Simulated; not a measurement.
## SiO2 (P3_121): Ni_Si, q = −1

One charge state (−1) of a substitutional impurity in SiO2 (P3_121), run in a cell of 72 host atoms with 1 Si taken out and 1 Ni put in.

Method: plane-wave PAW DFT, r2SCAN; relaxation and single points of a defect supercell at fixed charge in a uniform background.

### Step 1. Set-up

The cell holds 72 atoms: 23 Si, 48 O and 1 Ni. Cell: a = 9.842 Å, b = 9.842 Å, c = 10.833 Å, α = 90.0°, β = 90.0°, γ = 120.0°. It derives from SiO2 (space group P3_121). Nearest the centre at fractional (0.266, 0.266, 0.500): Ni10 at 0.00 Å, O9 at 1.61 Å, O14 at 1.61 Å, O16 at 1.62 Å, O4 at 1.62 Å, Si30 at 3.06 Å, Si38 at 3.06 Å, Si12 at 3.06 Å. The cell carries charge −1.

Screening for the image-charge correction: ε∞ = (2.49, 2.49, 2.52), ε0 = (4.64, 4.64, 4.86), computed on the host (DFPT, PBEsol, on the r2SCAN cell), and a cell off the functional's own equilibrium shifts the ionic part.

The cell's shortest repeat is 9.8 Å.

The run is spin-polarised, with the moment locked to 3 μB.

### Step 2. Geometry, r2SCAN

Random displacements of about 0.05 Å break the site symmetry at the start, so that the relaxation can reach a distorted minimum if there is one. Forces are taken at one point at (¼, ¼, ¼). The cell holds 1 electron more than the neutral one, with a uniform background that keeps it neutral on the whole. The moment is locked at 3 μB to get this spin state; other moments, where tried, are runs of their own.

qm1_M3.relax/input.yaml

```yaml
crystal:
  lattice:
    - [9.84220413, 0.0, 0.0]
    - [-4.92110207, 8.52359881, 0.0]
    - [0.0, 0.0, 10.83306953]
  atoms:
    - { symbol: Si, position: [0.26551436, 0.26551436, 0.0] }
    - { symbol: Si, position: [0.0, 0.23448564, 0.33333333] }
    - { symbol: Si, position: [0.23448564, 0.0, 0.16666667] }
    - { symbol: O, position: [0.13451903, 0.2066065, 0.39229212] }
    - { symbol: O, position: [0.2933935, 0.42791253, 0.05895878] }
    - { symbol: O, position: [0.07208747, 0.36548097, 0.22562545] }
    - { symbol: O, position: [0.2066065, 0.13451903, 0.10770788] }
    - { symbol: O, position: [0.36548097, 0.07208747, 0.27437455] }
    - { symbol: O, position: [0.42791253, 0.2933935, 0.44104122] }
    - { symbol: Ni, position: [0.26551436, 0.26551436, 0.5], spin: 3.0 }
    - { symbol: Si, position: [0.0, 0.23448564, 0.83333333] }
    - { symbol: Si, position: [0.23448564, 0.0, 0.66666667] }
    - { symbol: O, position: [0.13451903, 0.2066065, 0.89229212] }
    - { symbol: O, position: [0.2933935, 0.42791253, 0.55895878] }
    - { symbol: O, position: [0.07208747, 0.36548097, 0.72562545] }
    - { symbol: O, position: [0.2066065, 0.13451903, 0.60770788] }
    - { symbol: O, position: [0.36548097, 0.07208747, 0.77437455] }
    - { symbol: O, position: [0.42791253, 0.2933935, 0.94104122] }
    - { symbol: Si, position: [0.26551436, 0.76551436, 0.0] }
    - { symbol: Si, position: [0.0, 0.73448564, 0.33333333] }
    - { symbol: Si, position: [0.23448564, 0.5, 0.16666667] }
    - { symbol: O, position: [0.13451903, 0.7066065, 0.39229212] }
    - { symbol: O, position: [0.2933935, 0.92791253, 0.05895878] }
    - { symbol: O, position: [0.07208747, 0.86548097, 0.22562545] }
    - { symbol: O, position: [0.2066065, 0.63451903, 0.10770788] }
    - { symbol: O, position: [0.36548097, 0.57208747, 0.27437455] }
    - { symbol: O, position: [0.42791253, 0.7933935, 0.44104122] }
    - { symbol: Si, position: [0.26551436, 0.76551436, 0.5] }
    - { symbol: Si, position: [0.0, 0.73448564, 0.83333333] }
    - { symbol: Si, position: [0.23448564, 0.5, 0.66666667] }
    - { symbol: O, position: [0.13451903, 0.7066065, 0.89229212] }
    - { symbol: O, position: [0.2933935, 0.92791253, 0.55895878] }
    - { symbol: O, position: [0.07208747, 0.86548097, 0.72562545] }
    - { symbol: O, position: [0.2066065, 0.63451903, 0.60770788] }
    - { symbol: O, position: [0.36548097, 0.57208747, 0.77437455] }
    - { symbol: O, position: [0.42791253, 0.7933935, 0.94104122] }
    - { symbol: Si, position: [0.76551436, 0.26551436, 0.0] }
    - { symbol: Si, position: [0.5, 0.23448564, 0.33333333] }
    - { symbol: Si, position: [0.73448564, 0.0, 0.16666667] }
    - { symbol: O, position: [0.63451903, 0.2066065, 0.39229212] }
    - { symbol: O, position: [0.7933935, 0.42791253, 0.05895878] }
    - { symbol: O, position: [0.57208747, 0.36548097, 0.22562545] }
    - { symbol: O, position: [0.7066065, 0.13451903, 0.10770788] }
    - { symbol: O, position: [0.86548097, 0.07208747, 0.27437455] }
    - { symbol: O, position: [0.92791253, 0.2933935, 0.44104122] }
    - { symbol: Si, position: [0.76551436, 0.26551436, 0.5] }
    - { symbol: Si, position: [0.5, 0.23448564, 0.83333333] }
    - { symbol: Si, position: [0.73448564, 0.0, 0.66666667] }
    - { symbol: O, position: [0.63451903, 0.2066065, 0.89229212] }
    - { symbol: O, position: [0.7933935, 0.42791253, 0.55895878] }
    - { symbol: O, position: [0.57208747, 0.36548097, 0.72562545] }
    - { symbol: O, position: [0.7066065, 0.13451903, 0.60770788] }
    - { symbol: O, position: [0.86548097, 0.07208747, 0.77437455] }
    - { symbol: O, position: [0.92791253, 0.2933935, 0.94104122] }
    - { symbol: Si, position: [0.76551436, 0.76551436, 0.0] }
    - { symbol: Si, position: [0.5, 0.73448564, 0.33333333] }
    - { symbol: Si, position: [0.73448564, 0.5, 0.16666667] }
    - { symbol: O, position: [0.63451903, 0.7066065, 0.39229212] }
    - { symbol: O, position: [0.7933935, 0.92791253, 0.05895878] }
    - { symbol: O, position: [0.57208747, 0.86548097, 0.22562545] }
    - { symbol: O, position: [0.7066065, 0.63451903, 0.10770788] }
    - { symbol: O, position: [0.86548097, 0.57208747, 0.27437455] }
    - { symbol: O, position: [0.92791253, 0.7933935, 0.44104122] }
    - { symbol: Si, position: [0.76551436, 0.76551436, 0.5] }
    - { symbol: Si, position: [0.5, 0.73448564, 0.83333333] }
    - { symbol: Si, position: [0.73448564, 0.5, 0.66666667] }
    - { symbol: O, position: [0.63451903, 0.7066065, 0.89229212] }
    - { symbol: O, position: [0.7933935, 0.92791253, 0.55895878] }
    - { symbol: O, position: [0.57208747, 0.86548097, 0.72562545] }
    - { symbol: O, position: [0.7066065, 0.63451903, 0.60770788] }
    - { symbol: O, position: [0.86548097, 0.57208747, 0.77437455] }
    - { symbol: O, position: [0.92791253, 0.7933935, 0.94104122] }
  host:
    repeats: [2, 2, 2]
    atoms:
      - { symbol: Si, position: [0.53102872, 0.53102872, 0.0] }
      - { symbol: Si, position: [0.0, 0.46897128, 0.66666667] }
      # ... 7 more atoms of the perfect host
total_charge: -1
basis:
  ecutwfc: 500
  xc_grid: 2
hamiltonian:
  xc: r2scan
  pseudopotentials: { kind: paw, paw: { folder: soft_1 } }
kpoints:
  mp_grid: { grid: [1, 1, 1], shift: [0.25, 0.25, 0.25] }
magnetization:
  spin_polarized: true
  initial_magnetization: 3
  spin_locking: { lock_magnetization: hard }
scf:
  occupations: { method: fixed }
  max_iter: 80
output:
  forces: true
  charged_corrections:
    epsilon: [2.49, 2.49, 2.52]
    static_epsilon: [4.64, 4.64, 4.86]
    defect_position: [0.265514, 0.265514, 0.5]
relax:
  f_tol: 0.02
  max_steps: 80
  random_displacement: { amplitude: 0.05, seed: 3706 }
checkpoint:
  write: "../qm1_M3.relax.run"
  compress: false
  write_wavefunctions: true
  write_every: 100000
```

On the command line:

```
> dft run input.yaml --threads 4 --pin off --max-ram 15073MiB --backend cpu --events-out ev --progress --plain --runs-dir out
```

Numbers of over 12 decimals in the logs are rounded to 6 here.

Output:

```text
[... repeated set-up lines and file paths are left out, and long positions are rounded to six places ...]
Warning: This run holds its total moment fixed (magnetization.spin_locking.lock_magnetization: hard) and mixes its density by anderson or broyden (scf.mixing.algorithm, typed or taken by auto). [...]
Engine: dft, aarch64-unknown-linux-gnu
Pseudopotentials: kind: paw
Pseudopotential: Si, paw, valence charge 4, recommended cutoff 500 eV (meta_gga), soft_1/Si.paw
Pseudopotential: O, paw, valence charge 6, recommended cutoff 500 eV (meta_gga), soft_1/O.paw
Pseudopotential: Ni, paw, valence charge 18, recommended cutoff 500 eV (meta_gga), soft_1/Ni.paw
Functional definition: r2SCAN
  parameter k0 = 0.174
  parameter k1 = 0.065
  parameter a1 = 4.9479
  exchange = r2scan_x(k0 = k0, k1 = k1, a1 = a1)
  correlation = r2scan_c
Crystal: 72 atoms, lattice volume = 908.797 Å³
Basis set: ecut = 500 eV, 23025 PW (Γ), exchange–correlation on 144×144×160 points (8 copies of the dense FFT grid, shifted against one another)
Bands: 273, of which v1, the nominal top of the filled ones, is band 200 counted from 1 (199 counted from 0)
Symmetry: 1 space group operations
k-points: 1
Non-local potential: Si, projectors of the file, l = 0: 2, l = 1: 2, l = 2: 1
Non-local potential: O, projectors of the file, l = 0: 2, l = 1: 2, l = 2: 1
Non-local potential: Ni, projectors of the file, l = 0: 3, l = 1: 2, l = 2: 3, l = 3: 1
PAW form: soft (Blöchl's): semilocal exchange-correlation on the pseudo side does not see the compensation charge
PAW frozen core: Si, regenerated for the run's functional (the file was generated under x = pbe(κ = 0.804, μ = 0.219515), c = pbe(β = 0.066725))
PAW frozen core: O, regenerated for the run's functional (the file was generated under x = pbe(κ = 0.804, μ = 0.219515), c = pbe(β = 0.066725))
PAW frozen core: Ni, regenerated for the run's functional (the file was generated under x = pbe(κ = 0.804, μ = 0.219515), c = pbe(β = 0.066725))
PAW one-centre angular grid: Si, 302 points (default); XC on 160 Gauss nodes
PAW one-centre angular grid: O, 302 points (default); XC on 160 Gauss nodes
PAW one-centre angular grid: Ni, 590 points (default); XC on 160 Gauss nodes
Initial density: superposition of atomic densities (chi_scale 0.1, normalization cell, long waves kept (reshape's long-wave potential 0.52 eV rms))
Starting moments: Σ|m| = 3 μB on 1 of 72 sites
Initial wavefunctions: pseudopotential atomic-orbital guess
Functional: x = r2scan, c = r2scan; τ floored in thin density (d = 2e-4 eV/Å³)
SCF iter   1: F=—  HF=-47951.110324 eV  |F-HF|=—  |Δ(HF+E_count)|=         —  Δρ=1.18e-1 (↑6.43e-2 ↓1.18e-1)  dr2=2.80e2  dr2_τ=4.03e0  dr2_m=1.83e1  M=3.000 μB ∫|m|=3.194 μB  β_m=1.20  ethr=3.10e-3  ⟨swp⟩=5.0  Hψ=1993  notcnv=0  defer=138
preconditioner: auto → Resta (q_TF=auto, 2.379 Å⁻¹)  ε∞=2.7  [insulator: Δε(μ)=0.036 eV  Ē_g=18.941 eV  n_scr=212 (ndim 8)  ℏωp=24.4 eV  f_vac=0.008  ε∞_Penn≈2.7]
spin=Collinear: Resta preconditioning applied to the charge; magnetization (m = ρ↑ − ρ↓) channel mixes plain (no charge-response kernel on spin).
SCF iter   2: F=—  HF=-47906.633764 eV  |F-HF|=—  |Δ(HF+E_count)|=    4.45e1  Δρ=8.08e-2 (↑4.00e-2 ↓8.08e-2)  dr2=4.74e1  dr2_τ=5.81e-1  dr2_m=1.98e1  M=3.000 μB ∫|m|=3.659 μB  β_m=1.20  ethr=3.10e-3  ⟨swp⟩=5.0  Hψ=1391  notcnv=0  defer=141  κ⁻¹=1.0e0(r=1)
SCF iter   3: F=—  HF=-47908.623903 eV  |F-HF|=—  |Δ(HF+E_count)|=    1.99e0  Δρ=2.31e-2 (↑2.31e-2 ↓2.29e-2)  dr2=1.57e1  dr2_τ=1.94e-1  dr2_m=1.41e-1  M=3.000 μB ∫|m|=3.245 μB  β_m=1.20  ethr=3.10e-3  ⟨swp⟩=3.5  Hψ=981  notcnv=0  defer=142  κ⁻¹=6.3e-2(r=2)
SCF iter   4: F=—  HF=-47909.521939 eV  |F-HF|=—  |Δ(HF+E_count)|=   8.98e-1  Δρ=1.43e-2 (↑1.36e-2 ↓1.43e-2)  dr2=3.81e0  dr2_τ=7.11e-2  dr2_m=7.89e-2  M=3.000 μB ∫|m|=3.120 μB  β_m=1.20  ethr=3.10e-3  ⟨swp⟩=2.5  Hψ=969  notcnv=0  defer=142  κ⁻¹=9.4e-3(r=3)
SCF iter   5: F=—  HF=-47910.304997 eV  |F-HF|=—  |Δ(HF+E_count)|=   7.83e-1  Δρ=9.01e-3 (↑8.40e-3 ↓9.01e-3)  dr2=1.17e0  dr2_τ=2.72e-2  dr2_m=1.63e-2  M=3.000 μB ∫|m|=3.085 μB  β_m=1.20  ethr=9.55e-4  ⟨swp⟩=2.5  Hψ=968  notcnv=0  defer=143  κ⁻¹=1.4e-3(r=4)
SCF iter   6: F=—  HF=-47910.594242 eV  |F-HF|=—  |Δ(HF+E_count)|=   2.89e-1  Δρ=3.63e-3 (↑3.43e-3 ↓3.63e-3)  dr2=2.20e-1  dr2_τ=5.61e-3  dr2_m=6.86e-3  M=3.000 μB ∫|m|=3.081 μB  β_m=1.20  ethr=2.94e-4  ⟨swp⟩=2.5  Hψ=765  notcnv=0  defer=143  κ⁻¹=5.4e-4(r=5)
SCF iter   7: F=—  HF=-47910.662878 eV  |F-HF|=—  |Δ(HF+E_count)|=   6.86e-2  Δρ=9.89e-4 (↑8.36e-4 ↓9.89e-4)  dr2=2.19e-2  dr2_τ=4.49e-4  dr2_m=6.74e-4  M=3.000 μB ∫|m|=3.067 μB  β_m=1.20  ethr=5.52e-5  ⟨swp⟩=3.0  Hψ=871  notcnv=0  defer=143  κ⁻¹=6.7e-5(r=6)
SCF iter   8: F=—  HF=-47910.666671 eV  |F-HF|=—  |Δ(HF+E_count)|=   3.79e-3  Δρ=7.05e-4 (↑5.60e-4 ↓7.05e-4)  dr2=9.40e-3  dr2_τ=1.77e-4  dr2_m=2.93e-4  M=3.000 μB ∫|m|=3.063 μB  β_m=1.20  ethr=5.49e-6  ⟨swp⟩=2.0  Hψ=712  notcnv=0  defer=143  κ⁻¹=5.0e-6(r=7)
SCF iter   9: F=—  HF=-47910.671234 eV  |F-HF|=—  |Δ(HF+E_count)|=   4.56e-3  Δρ=3.19e-4 (↑1.92e-4 ↓3.19e-4)  dr2=1.31e-3  dr2_τ=1.77e-5  dr2_m=1.42e-4  M=3.000 μB ∫|m|=3.065 μB  β_m=1.20  ethr=2.36e-6  ⟨swp⟩=2.5  Hψ=812  notcnv=0  defer=143  κ⁻¹=1.2e-6(r=8)
[...]
relax step   7: F+E_penalty+E_count = -47916.16861969 eV  Δ(F+E_penalty+E_count) = -9.053e-4 eV  max|allowed force component| = 4.168e-3 eV/Å  Δτ_max = 0.0074 Å  (10 SCF iters, accepted)
NSCF: frozen V_eff on 1 k-points
the band table was solved once a step of the walk had ended and its energy, with any forces and stress, was formed, with the checks that follow a solve (2975 applications of the Hamiltonian). They found nothing against the state; [...]
iter 1 solved again at ethr=2.69e-12 eV; its pass at ethr=3.10e-3 eV (dr2=1.07e-8 eV) is discarded
SCF iter   1: F=—  HF=-47916.168620 eV  |F-HF|=—  |Δ(HF+E_count)|=         —  Δρ=1.50e-6 (↑1.11e-6 ↓1.50e-6)  dr2=1.06e-8  dr2_τ=3.13e-10  dr2_m=7.87e-10  M=3.000 μB ∫|m|=3.085 μB  β_m=1.20  ethr=2.69e-12  ⟨swp⟩=3.0  Hψ=1915  notcnv=0
SCF iter   2: F=-47916.168620 eV  HF=-47916.168620 eV  |F-HF|=4.18e-8  |Δ(HF+E_count)|=   2.82e-8  Δρ=1.26e-6 (↑9.42e-7 ↓1.26e-6)  dr2=7.17e-9  dr2_τ=1.91e-10  dr2_m=3.17e-10  M=3.000 μB ∫|m|=3.085 μB  ethr=2.67e-12  ⟨swp⟩=3.0  Hψ=1349  notcnv=0
SCF 8 converged in 2 iterations: F = -47916.168620 eV  dr2 = 7.17e-9
NSCF: frozen V_eff on 1 k-points
the band table was solved once a step of the walk had ended and its energy, with any forces and stress, was formed, with the checks that follow a solve (1883 applications of the Hamiltonian). They found nothing against the state; [...]
SCF converged after 2 iterations
Stability not checked: this state was not tested for a lower state beside it, because the mixer in use, unlike msr1, does not test its closes by its own steps (another_mixer; see scf.mixing.algorithm and scf.lower_state_search)
Magnetization: 3.0000 μB (201.0000 up, 198.0000 down)
Absolute magnetization: 3.0802 μB (∫|ρ↑−ρ↓|, with the PAW one-centre terms)
Spin contamination: 0.0053 ħ² per cell (⟨S²⟩ above its minimum at these occupations)
Per-site moments (μB) at R_I (Å): [(6.044768480953259e-6, 0.665655), (0.00287967, 0.655038), (-1.2419802953457009e-5, 0.664589), [... 69 left out ...]
Free energy (F): -47916.168620 eV
Harris-Foulkes:  -47916.168620 eV  (|F-HF|=4.18e-8)
Internal energy: -47916.168620 eV  (E = F + TS)
E sigma→0 (E₀):  -47916.168620 eV
Fermi energy:    3.558449 (↑ 3.195791, ↓ 3.558449) eV
--- Per-component energies (eV) ---
  E_band       = -2467.388994
  E_kinetic    = 9687.778297
  E_local      = -28853.702765  (includes V_loc(G=0)·N_el)
  E_nonlocal   = 2859.592658
  E_hartree    = 11328.048225
  E_xc         = -4783.022036
  E_vxc        = -6338.958974  (∫ρ·V_xc dr)
  E_paw        = -21544.416773  (= ΣΔE_a)
  E_vpaw       = -2875.788389  (= ΣTr[D̂ρ^β])
  E_aug_tail   = 0.014013  (compensation charges beyond the density's cutoff)
  E_vtau       = 397.579288  (kinetic-family band-sum trace: ∫τ·v_τ [+ j·A + Jᵃ·Aᵃ] dr)
  E_ewald      = -16606.869036
  E_core_change = -3.591203  (= ΣΔE_core)
  E_smearing   = -0.000000  (= −TS)
  E_closure    = 0.000000  (closes the sum)
  E_deformation_potential = -11.900458  (in the stress; not in F)
  Σ components = -47916.168620   (vs F -47916.168620, Δ=0.00e0)
--- Forces (eV/Å), atoms counted from 1 ---
  atom   1  Si    -0.00251986    -0.00333496    -0.00064593
  atom   2  Si    -0.00164766    -0.00065513    -0.00137680
  [... 1 atom left out ...]
  atom   4  O      0.00283344     0.00164185    -0.00116247
  [... 4 atoms left out ...]
  atom   9  O      0.00356148    -0.00094315     0.00392277
  atom  10  Ni    -0.00130324    -0.00259456     0.00121768
  [... 1 atom left out ...]
  atom  12  Si    -0.00022527    -0.00152046     0.00238134
  [... 1 atom left out ...]
  atom  14  O     -0.00237092     0.00248647    -0.00348083
  [... 1 atom left out ...]
  atom  16  O      0.00022628     0.00376674    -0.00038976
  [... 13 atoms left out ...]
  atom  30  Si    -0.00200494     0.00335867     0.00148008
  [... 1 atom left out ...]
  atom  32  O      0.00297324    -0.00351505    -0.00018156
  [... 5 atoms left out ...]
  atom  38  Si     0.00245572     0.00092403     0.00009574
  [... 34 atoms left out ...]
  max |Σ_I F_I| component: 1.69e-3 eV/Å
--- Charged-cell corrections in eV (Makov–Payne, q = -1.000 e, ε = [4.640, 4.640, 4.860]) ---
  F (periodic)     = -47916.168620  (uncorrected; the corrections below are reported, never added to it)
  E_corr1          = +0.447975  (monopole, q²α_M/2ε̄L, of the cell on which ε is isotropic)
  F Makov-Payne    = -47915.720645  (F + E_corr1; no measured alignment; for a localised charge, not one spread in a band: unchecked)
  no potential alignment in this run, which stands beside a crystal: run the host's input off dft write-host-input, and read the two finished runs by dft place-levels (neither reads a slab, a wire or a sheet, whose cell leaves a vacuum)
--- Band table (eV) ---
  k-point 0 ↑: bands = ["-106.0857", "-64.9392", "-64.8755", "-64.8616", [... 265 left out ...] "15.0364", "15.0704", "15.0929", "15.1669"]
  k-point 0 ↓: bands = ["-102.4039", "-61.3574", "-61.3410", "-61.3407", [... 265 left out ...] "15.0532", "15.0896", "15.1170", "15.1798"]
--- Relaxed structure (7 steps of the walk, 7 accepted, 0 SCFs on fresh bases) ---
  F+E_penalty+E_count = -47916.16861969 eV   max|allowed force component| = 4.168e-3 eV/Å
  atoms:
    - { symbol: Si, position: [0.268230, 0.267983, -0.000142] }
    - { symbol: Si, position: [0.004101, 0.229538, 0.329585] }
    [... 1 atom left out ...]
    - { symbol: O, position: [0.139724, 0.196237, 0.370344] }
    [... 4 atoms left out ...]
    - { symbol: O, position: [0.463046, 0.303315, 0.449923] }
    - { symbol: Ni, position: [0.274014, 0.273828, 0.499861] }
    [... 1 atom left out ...]
    - { symbol: Si, position: [0.229834, 0.004019, 0.670193] }
    [... 1 atom left out ...]
    - { symbol: O, position: [0.303413, 0.462893, 0.549664] }
    [... 1 atom left out ...]
    - { symbol: O, position: [0.196585, 0.139698, 0.629492] }
    [... 13 atoms left out ...]
    - { symbol: Si, position: [0.235404, 0.510339, 0.664215] }
    [... 1 atom left out ...]
    - { symbol: O, position: [0.289096, 0.938085, 0.556461] }
    [... 5 atoms left out ...]
    - { symbol: Si, position: [0.510462, 0.235141, 0.335462] }
    [... 34 atoms left out ...]
```

It took 5.9 min on 4 threads of Arm Neoverse V1, shared host; peak memory 3.7 GiB.

Step by step:

| step | energy less that of the first step (eV) | largest force component (eV/Å) |
| --- | --- | --- |
| 1 | 0.0000 | 9.5239 |
| 2 | -3.3327 | 4.6129 |
| 3 | -5.2591 | 1.1904 |
| 4 | -5.4098 | 0.3535 |
| 5 | -5.4241 | 0.3032 |
| 6 | -5.4955 | 0.0321 |
| 7 | -5.4964 | 0.0042 |

The atoms that moved most (Å, from the sites as typed, ahead of the random displacement, the mean shift of all atoms taken out):

| atom | dx | dy | dz | length |
| --- | --- | --- | --- | --- |
| O14 | -0.076 | 0.298 | -0.099 | 0.323 |
| O9 | 0.295 | 0.084 | 0.098 | 0.322 |
| O16 | -0.126 | 0.044 | 0.237 | 0.273 |
| O4 | 0.100 | -0.089 | -0.236 | 0.272 |
| O34 | -0.099 | 0.137 | 0.116 | 0.205 |
| O40 | 0.167 | -0.018 | -0.116 | 0.204 |
| O32 | -0.095 | 0.086 | -0.026 | 0.131 |
| O45 | 0.121 | -0.039 | 0.025 | 0.129 |

The largest force component ends at 0.0042 eV/Å, within the tolerance of 0.02 eV/Å. The energy fell by 5.50 eV, counted from the randomly displaced start.

Neighbours of Ni10 at the end:

| atom | distance (Å) |
| --- | --- |
| O4 | 1.814 |
| O16 | 1.814 |
| O9 | 1.816 |
| O14 | 1.816 |
| Si12 | 3.081 |
| Si2 | 3.081 |
| Si30 | 3.101 |
| Si38 | 3.101 |

(Part 1 of 2 ends here.)

[Logs are printed without paths, hosts, clocks, repeated set-up lines and the standing remarks that a program may print on its own settings, such as how far it seeks lower states.]

[Hosts, paths, dates, database ids (printed as entryN), source tags and the programs' standing remarks are cut or masked in the printed files.]

[A defect's name tells the site on which it was built; relaxed atoms can leave that site.]

[For some hosts the program warned that the k-mesh of the response run may be too coarse for force constants and the static dielectric constant; such warnings are not shown here.]
